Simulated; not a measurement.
## MgF2 (P4_2/mnm): Be_Mg, q = −1

How does the lattice of MgF2 (P4_2/mnm) respond to Be_Mg at charge −1, and which states lie at the filling edge? The model is a cell of 72 host atoms with 1 Mg taken out and 1 Be put in.

Calculated with an electronic-structure code; plane-wave PAW DFT, PBEsol; relaxation and single points of a defect supercell at fixed charge in a uniform background.

## Step 1: The starting structure

The cell holds 72 atoms: 23 Mg, 48 F and 1 Be. Its edges and angles: a = 9.279 Å, b = 9.279 Å, c = 9.191 Å, α = 90.0°, β = 90.0°, γ = 90.0°. It derives from MgF2 (space group P4_2/mnm). Nearest the centre at fractional (0.500, 0.500, 0.667): Be68 at 0.00 Å, F15 at 1.99 Å, F71 at 1.99 Å, F28 at 2.00 Å, F54 at 2.00 Å, F34 at 2.00 Å, F48 at 2.00 Å, Mg62 at 3.06 Å. The cell carries charge −1.

As a file:

```xyz
72
Lattice="9.2787 0.0000 0.0000 0.0000 9.2787 0.0000 0.0000 0.0000 9.1909" Properties=species:S:1:pos:R:3 pbc="T T T"
Mg    2.3197    2.3197    1.5318
Mg    0.0000    0.0000    0.0000
F     3.2315    3.2315    0.0000
F     3.7276    0.9118    1.5318
F     1.4079    1.4079    0.0000
F     0.9118    3.7276    1.5318
Mg    2.3197    2.3197    4.5955
Mg    0.0000    0.0000    3.0636
F     3.2315    3.2315    3.0636
F     3.7276    0.9118    4.5955
F     1.4079    1.4079    3.0636
F     0.9118    3.7276    4.5955
Mg    2.3197    2.3197    7.6591
Mg    0.0000    0.0000    6.1273
F     3.2315    3.2315    6.1273
F     3.7276    0.9118    7.6591
F     1.4079    1.4079    6.1273
F     0.9118    3.7276    7.6591
Mg    2.3197    6.9591    1.5318
Mg    0.0000    4.6394    0.0000
F     3.2315    7.8709    0.0000
F     3.7276    5.5512    1.5318
F     1.4079    6.0472    0.0000
F     0.9118    8.3669    1.5318
Mg    2.3197    6.9591    4.5955
Mg    0.0000    4.6394    3.0636
F     3.2315    7.8709    3.0636
F     3.7276    5.5512    4.5955
F     1.4079    6.0472    3.0636
F     0.9118    8.3669    4.5955
Mg    2.3197    6.9591    7.6591
Mg    0.0000    4.6394    6.1273
F     3.2315    7.8709    6.1273
F     3.7276    5.5512    7.6591
F     1.4079    6.0472    6.1273
F     0.9118    8.3669    7.6591
Mg    6.9591    2.3197    1.5318
Mg    4.6394    0.0000    0.0000
F     7.8709    3.2315    0.0000
F     8.3669    0.9118    1.5318
F     6.0472    1.4079    0.0000
F     5.5512    3.7276    1.5318
Mg    6.9591    2.3197    4.5955
Mg    4.6394    0.0000    3.0636
F     7.8709    3.2315    3.0636
F     8.3669    0.9118    4.5955
F     6.0472    1.4079    3.0636
F     5.5512    3.7276    4.5955
Mg    6.9591    2.3197    7.6591
Mg    4.6394    0.0000    6.1273
F     7.8709    3.2315    6.1273
F     8.3669    0.9118    7.6591
F     6.0472    1.4079    6.1273
F     5.5512    3.7276    7.6591
Mg    6.9591    6.9591    1.5318
Mg    4.6394    4.6394    0.0000
F     7.8709    7.8709    0.0000
F     8.3669    5.5512    1.5318
F     6.0472    6.0472    0.0000
F     5.5512    8.3669    1.5318
Mg    6.9591    6.9591    4.5955
Mg    4.6394    4.6394    3.0636
F     7.8709    7.8709    3.0636
F     8.3669    5.5512    4.5955
F     6.0472    6.0472    3.0636
F     5.5512    8.3669    4.5955
Mg    6.9591    6.9591    7.6591
Be    4.6394    4.6394    6.1273
F     7.8709    7.8709    6.1273
F     8.3669    5.5512    7.6591
F     6.0472    6.0472    6.1273
F     5.5512    8.3669    7.6591
```

The host's dielectric constants go in as inputs: (2.03, 2.03, 2.06) for the electrons alone, (5.73, 5.73, 4.84) with the ions, from a response run on this crystal (DFPT, PBEsol) at that run's own cell.

The cell's shortest repeat is 9.2 Å.

The run is spin-polarised, with the moment locked to 1 μB.

## Step 2: Relaxation, PBEsol

Random displacements of about 0.05 Å break the site symmetry at the start, so that the relaxation can reach a distorted minimum if there is one. Forces are taken at one point at (¼, ¼, ¼). The cell holds 1 electron more than the neutral one, with a uniform background that keeps it neutral on the whole. The electron count is odd, so at least one spin is unpaired; this run locks the moment at 1 μB.

Contents of qm1_M1.relax/input.yaml:

```yaml
crystal:
  lattice:
    - [4.63936861, 0.0, 0.0]
    - [0.0, 4.63936861, 0.0]
    - [0.0, 0.0, 3.06364118]
  atoms:
    - { symbol: Mg, position: [0.5, 0.5, 0.5] }
    - { symbol: Mg, position: [0.0, 0.0, 0.0] }
    - { symbol: F, position: [0.69653738, 0.69653738, 0.0] }
    - { symbol: F, position: [0.80346262, 0.19653738, 0.5] }
    - { symbol: F, position: [0.30346262, 0.30346262, 0.0] }
    - { symbol: F, position: [0.19653738, 0.80346262, 0.5] }
  supercell: [2, 2, 3]
  defects: [{ substitution: { at: 67, symbol: Be } }]
total_charge: -1
basis:
  ecutwfc: 420
  xc_grid: 2
hamiltonian:
  xc: pbesol
  pseudopotentials: { kind: paw, paw: { folder: soft_1 }, xc_functional: pbe }
kpoints:
  mp_grid: { grid: [1, 1, 1], shift: [0.25, 0.25, 0.25] }
magnetization:
  spin_polarized: true
  initial_magnetization: 1
  spin_locking: { lock_magnetization: hard }
scf:
  occupations: { method: fixed }
  max_iter: 60
output:
  forces: true
  charged_corrections: { epsilon: [2.03, 2.03, 2.06], static_epsilon: [5.73, 5.73, 4.84] }
relax:
  f_tol: 0.02
  max_steps: 80
  random_displacement: { amplitude: 0.05, seed: 3487 }
checkpoint:
  write: "../qm1_M1.relax.run"
  compress: false
  write_wavefunctions: true
  write_every: 100000
```

Started as:

```console
> dft run input.yaml --threads 4 --pin off --max-ram 7536MiB --backend cpu --events-out ev --progress --plain --runs-dir out
```

Numbers of over 12 decimals in the logs are rounded to 6 here.

The program printed:

```text
[... repeated set-up lines and file paths are left out, and long positions are rounded to six places ...]
Engine: dft, aarch64-unknown-linux-gnu
Pseudopotentials: kind: paw
Pseudopotential: Mg, paw, valence charge 10, recommended cutoff 420 eV (normal), soft_1/Mg.paw
Pseudopotential: F, paw, valence charge 7, recommended cutoff 420 eV (normal), soft_1/F.paw
Pseudopotential: Be, paw, valence charge 2, recommended cutoff 420 eV (normal), soft_1/Be.paw
Functional definition: PBEsol
  exchange = pbesol_x
  correlation = pbesol_c
Crystal: 72 atoms, lattice volume = 791.292 Å³
Basis set: ecut = 420 eV, 15483 PW (Γ), exchange–correlation on 128×128×128 points (8 copies of the dense FFT grid, shifted against one another)
Bands: 357, of which v1, the nominal top of the filled ones, is band 285 counted from 1 (284 counted from 0)
Symmetry: 1 space group operations
k-points: 1
Non-local potential: Mg, projectors of the file, l = 0: 3, l = 1: 2, l = 2: 1
Non-local potential: F, projectors of the file, l = 0: 2, l = 1: 2, l = 2: 1
Non-local potential: Be, projectors of the file, l = 0: 2, l = 1: 2, l = 2: 1
PAW form: soft (Blöchl's): semilocal exchange-correlation on the pseudo side does not see the compensation charge
PAW frozen core: Mg, regenerated for the run's functional, and the local potential with it (the file was generated under x = pbe(κ = 0.804, μ = 0.219515), c = pbe(β = 0.066725))
PAW frozen core: F, regenerated for the run's functional, and the local potential with it (the file was generated under x = pbe(κ = 0.804, μ = 0.219515), c = pbe(β = 0.066725))
PAW frozen core: Be, regenerated for the run's functional, and the local potential with it (the file was generated under x = pbe(κ = 0.804, μ = 0.219515), c = pbe(β = 0.066725))
PAW one-centre angular grid: Mg, 110 points (default); XC on 64 Gauss nodes
PAW one-centre angular grid: F, 110 points (default); XC on 64 Gauss nodes
PAW one-centre angular grid: Be, 110 points (default); XC on 64 Gauss nodes
Initial density: superposition of atomic densities (chi_scale 0.1, normalization cell, long waves kept (reshape's long-wave potential 0.45 eV rms))
Starting moments: Σ|m| = 1 μB on 72 of 72 sites
Initial wavefunctions: pseudopotential atomic-orbital guess
Functional: x = pbesol(κ = 0.804, μ = 0.123457), c = pbesol(β = 0.046)
SCF iter   1: F=—  HF=-82622.461813 eV  |F-HF|=—  |Δ(HF+E_count)|=         —  Δρ=5.83e-2 (↑5.72e-2 ↓5.83e-2)  dr2=7.46e1  dr2_m=1.23e-2  M=1.000 μB ∫|m|=1.001 μB  β_m=0.30  ethr=3.10e-3  ⟨swp⟩=5.0  Hψ=2120  notcnv=0  defer=138
preconditioner: auto → Resta (q_TF=auto, 2.582 Å⁻¹)  ε∞=3.7  [insulator: Δε(μ)=1.237 eV  Ē_g=13.760 eV  n_scr=250 (ndim 8)  ℏωp=22.4 eV  f_vac=0.003  ε∞_Penn≈3.7]
spin=Collinear: Resta preconditioning applied to the charge; magnetization (m = ρ↑ − ρ↓) channel mixes plain (no charge-response kernel on spin).
SCF iter   2: F=—  HF=-82605.608188 eV  |F-HF|=—  |Δ(HF+E_count)|=    1.69e1  Δρ=3.42e-2 (↑3.31e-2 ↓3.42e-2)  dr2=3.03e1  dr2_m=6.89e-3  M=1.000 μB ∫|m|=1.003 μB  β_m=0.50  ethr=3.10e-3  ⟨swp⟩=2.0  Hψ=1293  notcnv=0  defer=135
SCF iter   3: F=—  HF=-82597.069901 eV  |F-HF|=—  |Δ(HF+E_count)|=    8.54e0  Δρ=1.01e-2 (↑9.65e-3 ↓1.01e-2)  dr2=4.01e0  dr2_m=1.20e-3  M=1.000 μB ∫|m|=1.010 μB  β_m=0.64  ethr=3.10e-3  ⟨swp⟩=3.0  Hψ=1298  notcnv=0  defer=139
SCF iter   4: F=—  HF=-82595.985052 eV  |F-HF|=—  |Δ(HF+E_count)|=    1.08e0  Δρ=2.57e-3 (↑2.57e-3 ↓2.50e-3)  dr2=2.20e-1  dr2_m=1.06e-3  M=1.000 μB ∫|m|=1.019 μB  β_m=0.72  ethr=7.05e-4  ⟨swp⟩=3.0  Hψ=1043  notcnv=0  defer=141
SCF iter   5: F=—  HF=-82595.982772 eV  |F-HF|=—  |Δ(HF+E_count)|=   2.28e-3  Δρ=1.14e-3 (↑1.14e-3 ↓1.11e-3)  dr2=3.21e-2  dr2_m=6.79e-5  M=1.000 μB ∫|m|=1.022 μB  β_m=0.78  ethr=3.86e-5  ⟨swp⟩=3.0  Hψ=909  notcnv=0  defer=141
SCF iter   6: F=—  HF=-82595.991455 eV  |F-HF|=—  |Δ(HF+E_count)|=   8.68e-3  Δρ=6.38e-4 (↑5.88e-4 ↓6.38e-4)  dr2=7.62e-3  dr2_m=1.29e-5  M=1.000 μB ∫|m|=1.023 μB  β_m=0.74  ethr=5.65e-6  ⟨swp⟩=2.5  Hψ=969  notcnv=0  defer=141
SCF iter   7: F=—  HF=-82595.994149 eV  |F-HF|=—  |Δ(HF+E_count)|=   2.69e-3  Δρ=1.17e-4 (↑1.17e-4 ↓1.04e-4)  dr2=2.56e-4  dr2_m=1.23e-5  M=1.000 μB ∫|m|=1.024 μB  β_m=0.87  ethr=1.34e-6  ⟨swp⟩=2.0  Hψ=1043  notcnv=0  defer=141
SCF iter   8: F=—  HF=-82595.994506 eV  |F-HF|=—  |Δ(HF+E_count)|=   3.58e-4  Δρ=3.75e-5 (↑3.66e-5 ↓3.75e-5)  dr2=2.74e-5  dr2_m=4.07e-7  M=1.000 μB ∫|m|=1.024 μB  β_m=0.83  ethr=4.50e-8  ⟨swp⟩=2.0  Hψ=972  notcnv=0  defer=141
SCF iter   9: F=—  HF=-82595.994513 eV  |F-HF|=—  |Δ(HF+E_count)|=   7.07e-6  Δρ=1.96e-5 (↑1.96e-5 ↓1.74e-5)  dr2=6.23e-6  dr2_m=1.26e-7  M=1.000 μB ∫|m|=1.024 μB  β_m=0.78  ethr=1.76e-9  ⟨swp⟩=3.5  Hψ=1688  notcnv=0
SCF iter  10: F=-82595.994514 eV  HF=-82595.994514 eV  |F-HF|=4.93e-7  |Δ(HF+E_count)|=   4.16e-7  Δρ=4.27e-6 (↑4.27e-6 ↓3.79e-6)  dr2=4.10e-7  dr2_m=1.73e-8  M=1.000 μB ∫|m|=1.024 μB  ethr=1.09e-9  ⟨swp⟩=3.0  Hψ=1664  notcnv=0
SCF 1 converged in 10 iterations: F = -82595.994514 eV  dr2 = 4.10e-7
  greatest PAW one-centre occupation: 1.000 electrons in one spin orbital (limit 2), on the Mg atom at site 48 (counted from 0), in its partial waves of l = 0
relax step   1: F+E_penalty+E_count = -82595.99451422 eV  Δ(F+E_penalty+E_count) = +0.000e0 eV  max|allowed force component| = 1.041e0 eV/Å  Δτ_max = 0.0000 Å  (10 SCF iters, dr2 threshold 1.00e-5 eV, accepted)
[... the SCF cycles and remarks between the steps are left out from here to the last step ...]
relax step   2: F+E_penalty+E_count = -82596.80830078 eV  Δ(F+E_penalty+E_count) = -8.138e-1 eV  max|allowed force component| = 7.903e-1 eV/Å  Δτ_max = 0.0949 Å  (5 SCF iters, dr2 threshold 6.77e-5 eV, accepted)
relax step   3: F+E_penalty+E_count = -82597.18711048 eV  Δ(F+E_penalty+E_count) = -3.788e-1 eV  max|allowed force component| = 6.012e-1 eV/Å  Δτ_max = 0.0735 Å  (5 SCF iters, dr2 threshold 3.90e-5 eV, accepted)
relax step   4: F+E_penalty+E_count = -82597.48228739 eV  Δ(F+E_penalty+E_count) = -2.952e-1 eV  max|allowed force component| = 7.927e-2 eV/Å  Δτ_max = 0.0982 Å  (5 SCF iters, dr2 threshold 1.00e-4 eV, accepted)
relax step   5: F+E_penalty+E_count = -82597.48954939 eV  Δ(F+E_penalty+E_count) = -7.262e-3 eV  max|allowed force component| = 5.020e-2 eV/Å  Δτ_max = 0.0180 Å  (7 SCF iters, accepted)
SCF iter   1: F=—  HF=-82597.489486 eV  |F-HF|=—  |Δ(HF+E_count)|=         —  Δρ=3.93e-4 (↑3.90e-4 ↓3.93e-4)  dr2=1.79e-3  dr2_m=1.72e-6  M=1.000 μB ∫|m|=1.017 μB  β_m=0.30  ethr=5.06e-6  ⟨swp⟩=5.0  Hψ=1360  notcnv=0  defer=141
SCF iter   2: F=—  HF=-82597.489396 eV  |F-HF|=—  |Δ(HF+E_count)|=   9.08e-5  Δρ=2.81e-4 (↑2.79e-4 ↓2.81e-4)  dr2=9.49e-4  dr2_m=9.01e-7  M=1.000 μB ∫|m|=1.017 μB  β_m=0.65  ethr=3.14e-7  ⟨swp⟩=1.0  Hψ=760  notcnv=0  defer=140
SCF iter   3: F=—  HF=-82597.489311 eV  |F-HF|=—  |Δ(HF+E_count)|=   8.45e-5  Δρ=3.31e-5 (↑3.27e-5 ↓3.31e-5)  dr2=2.64e-5  dr2_m=1.63e-8  M=1.000 μB ∫|m|=1.017 μB  β_m=0.62  ethr=1.67e-7  ⟨swp⟩=2.0  Hψ=1102  notcnv=0  defer=136
SCF iter   4: F=—  HF=-82597.491155 eV  |F-HF|=—  |Δ(HF+E_count)|=   1.84e-3  Δρ=1.38e-5 (↑1.35e-5 ↓1.38e-5)  dr2=3.85e-6  dr2_m=6.50e-9  M=1.000 μB ∫|m|=1.017 μB  β_m=0.77  ethr=4.65e-9  ⟨swp⟩=2.0  Hψ=964  notcnv=0  defer=135
SCF iter   5: F=—  HF=-82597.491156 eV  |F-HF|=—  |Δ(HF+E_count)|=   4.28e-7  Δρ=3.09e-6 (↑2.99e-6 ↓3.09e-6)  dr2=3.38e-7  dr2_m=4.57e-10  M=1.000 μB ∫|m|=1.017 μB  β_m=0.82  ethr=6.76e-10  ⟨swp⟩=2.0  Hψ=964  notcnv=0  defer=135
SCF iter   6: F=-82597.491156 eV  HF=-82597.491156 eV  |F-HF|=1.05e-8  |Δ(HF+E_count)|=   2.44e-8  Δρ=1.25e-6 (↑1.25e-6 ↓1.20e-6)  dr2=3.62e-8  dr2_m=4.56e-11  M=1.000 μB ∫|m|=1.017 μB  ethr=1.76e-11  ⟨swp⟩=3.0  Hψ=1860  notcnv=0
SCF 6 converged in 6 iterations: F = -82597.491156 eV  dr2 = 3.62e-8
relax step   6: F+E_penalty+E_count = -82597.49115586 eV  Δ(F+E_penalty+E_count) = -1.606e-3 eV  max|allowed force component| = 1.334e-2 eV/Å  Δτ_max = 0.0167 Å  (6 SCF iters, accepted)
NSCF: frozen V_eff on 1 k-points
the band table was solved once a step of the walk had ended and its energy, with any forces and stress, was formed, with the checks that follow a solve (2968 applications of the Hamiltonian). They found nothing against the state; [...]
SCF converged after 6 iterations
Stability checked in part: among states of this total moment the steps that led to this state did not find it unstable. No probe was made; neither looks for a lower state of another moment (fixed_total_moment; see scf.lower_state_search)
Magnetization: 1.0000 μB (285.0000 up, 284.0000 down)
Absolute magnetization: 1.0191 μB (∫|ρ↑−ρ↓|, with the PAW one-centre terms)
Spin contamination: 0.0002 ħ² per cell (⟨S²⟩ above its minimum at these occupations)
Per-site moments (μB) at R_I (Å): [(0.00401712, 0.822121), (0.00405045, 0.826664), (0.00243959, 0.815090), [... 69 left out ...]
Free energy (F): -82597.491156 eV
Harris-Foulkes:  -82597.491156 eV  (|F-HF|=1.05e-8)
Internal energy: -82597.491156 eV  (E = F + TS)
E sigma→0 (E₀):  -82597.491156 eV
Fermi energy:    9.426716 (↑ 9.426716, ↓ 2.114359) eV
--- Per-component energies (eV) ---
  E_band       = -9610.329978
  E_kinetic    = 11200.412380
  E_local      = -64901.957234  (includes V_loc(G=0)·N_el)
  E_nonlocal   = 8696.306577
  E_hartree    = 22711.813886
  E_xc         = -4306.620907
  E_vxc        = -5557.464285  (∫ρ·V_xc dr)
  E_paw        = -16240.855001  (= ΣΔE_a)
  E_vpaw       = -4471.289085  (= ΣTr[D̂ρ^β])
  E_aug_tail   = 0.031703  (compensation charges beyond the density's cutoff)
  E_ewald      = -39760.023173
  E_core_change = 3.400612  (= ΣΔE_core)
  E_smearing   = -0.000000  (= −TS)
  E_closure    = -0.000000  (closes the sum)
  E_deformation_potential = -12.699520  (in the stress; not in F)
  Σ components = -82597.491156   (vs F -82597.491156, Δ=0.00e0)
--- Forces (eV/Å), atoms counted from 1 ---
  atom   1  Mg     0.00001419    -0.00046608     0.00052807
  atom   2  Mg     0.00051465     0.00047514    -0.00263879
  [... 12 atoms left out ...]
  atom  15  F     -0.00620488    -0.00756933    -0.00033064
  [... 12 atoms left out ...]
  atom  28  F      0.00590872    -0.00506932    -0.00043500
  [... 5 atoms left out ...]
  atom  34  F      0.00597516    -0.00587334    -0.00239025
  atom  35  F      0.00312057    -0.00018022     0.00023113
  [... 12 atoms left out ...]
  atom  48  F     -0.00561168     0.00542920     0.00101586
  [... 5 atoms left out ...]
  atom  54  F     -0.00680251     0.00577633    -0.00167628
  [... 1 atom left out ...]
  atom  56  Mg     0.00111207    -0.00200321     0.01333864
  [... 5 atoms left out ...]
  atom  62  Mg    -0.00287431     0.00201135    -0.01314326
  [... 5 atoms left out ...]
  atom  68  Be    -0.00040368     0.00034514    -0.00045095
  [... 2 atoms left out ...]
  atom  71  F      0.00507249     0.00575449    -0.00099988
  [... 1 atom left out ...]
  max |Σ_I F_I| component: 1.34e-4 eV/Å
--- Charged-cell corrections in eV (Makov–Payne, q = -1.000 e, ε = [5.730, 5.730, 4.840]) ---
  F (periodic)     = -82597.491156  (uncorrected; the corrections below are reported, never added to it)
  E_corr1          = +0.406973  (monopole, q²α_M/2ε̄L, of the cell on which ε is isotropic)
  F Makov-Payne    = -82597.084183  (F + E_corr1; no measured alignment; for a localised charge, not one spread in a band: unchecked)
  no potential alignment in this run, which stands beside a crystal: run the host's input off dft write-host-input, and read the two finished runs by dft place-levels (neither reads a slab, a wire or a sheet, whose cell leaves a vacuum)
--- Band table (eV) ---
  k-point 0 ↑: bands = ["-68.5109", "-68.5093", "-68.4347", "-68.4345", [... 349 left out ...] "17.5257", "17.5787", "17.5972", "17.6951"]
  k-point 0 ↓: bands = ["-68.5063", "-68.5048", "-68.4309", "-68.4307", [... 349 left out ...] "17.5865", "17.6411", "17.6648", "17.7476"]
--- Relaxed structure (6 steps of the walk, 6 accepted, 0 SCFs on fresh bases) ---
  F+E_penalty+E_count = -82597.49115586 eV   max|allowed force component| = 1.334e-2 eV/Å
  atoms:
    - { symbol: Mg, position: [0.249367, 0.250313, 0.166498] }
    - { symbol: Mg, position: [-0.000371, 0.000603, -0.001186] }
    [... 12 atoms left out ...]
    - { symbol: F, position: [0.359021, 0.359976, 0.666522] }
    [... 12 atoms left out ...]
    - { symbol: F, position: [0.407706, 0.592524, 0.520550] }
    [... 5 atoms left out ...]
    - { symbol: F, position: [0.407655, 0.592621, 0.812576] }
    - { symbol: F, position: [0.148875, 0.653454, 0.666536] }
    [... 12 atoms left out ...]
    - { symbol: F, position: [0.591691, 0.408546, 0.520495] }
    [... 5 atoms left out ...]
    - { symbol: F, position: [0.591665, 0.408621, 0.812504] }
    [... 1 atom left out ...]
    - { symbol: Mg, position: [0.499630, 0.500636, -0.006734] }
    [... 5 atoms left out ...]
    - { symbol: Mg, position: [0.499751, 0.500500, 0.339739] }
    [... 5 atoms left out ...]
    - { symbol: Be, position: [0.499566, 0.500462, 0.666524] }
    [... 2 atoms left out ...]
    - { symbol: F, position: [0.640393, 0.641293, 0.666527] }
    [... 1 atom left out ...]
```

Elapsed: 2 min, on 4 threads of Arm Neoverse V2, shared host; peak memory 3.1 GiB.

Relaxation path:

| step | energy less that of the first step (eV) | largest force component (eV/Å) |
| --- | --- | --- |
| 1 | 0.0000 | 1.0405 |
| 2 | -0.8138 | 0.7903 |
| 3 | -1.1926 | 0.6012 |
| 4 | -1.4878 | 0.0793 |
| 5 | -1.4950 | 0.0502 |
| 6 | -1.4966 | 0.0133 |

The atoms that moved most (Å, from the sites as typed, ahead of the random displacement, the mean shift of all atoms taken out):

```
atom      dx      dy      dz  length
 F28   0.058  -0.059   0.190   0.208
 F54  -0.058   0.058  -0.190   0.207
 F48  -0.058   0.058   0.190   0.207
 F34   0.058  -0.058  -0.189   0.206
 F15   0.103   0.103   0.000   0.146
 F71  -0.102  -0.102   0.000   0.145
Mg67  -0.042  -0.041  -0.017   0.061
Mg61  -0.042  -0.041   0.016   0.061
```

The largest force component ends at 0.0133 eV/Å, within the tolerance of 0.02 eV/Å. The energy fell by 1.50 eV, counted from the randomly displaced start.

Neighbours of Be68 at the end:

```csv
atom,distance (Å)
F28,1.804
F54,1.805
F48,1.805
F34,1.806
F15,1.844
F71,1.848
Mg56,3.003
Mg62,3.003
```

(Continued in part 2 of 2.)

[Logs are printed without paths, hosts, clocks, repeated set-up lines and the standing remarks that a program may print on its own settings, such as how far it seeks lower states.]

[Hosts, paths, dates, database ids (printed as entryN), source tags and the programs' standing remarks are cut or masked in the printed files.]

[A defect's name tells the site on which it was built; relaxed atoms can leave that site.]

[For some hosts the program warned that the k-mesh of the response run may be too coarse for force constants and the static dielectric constant; such warnings are not shown here.]
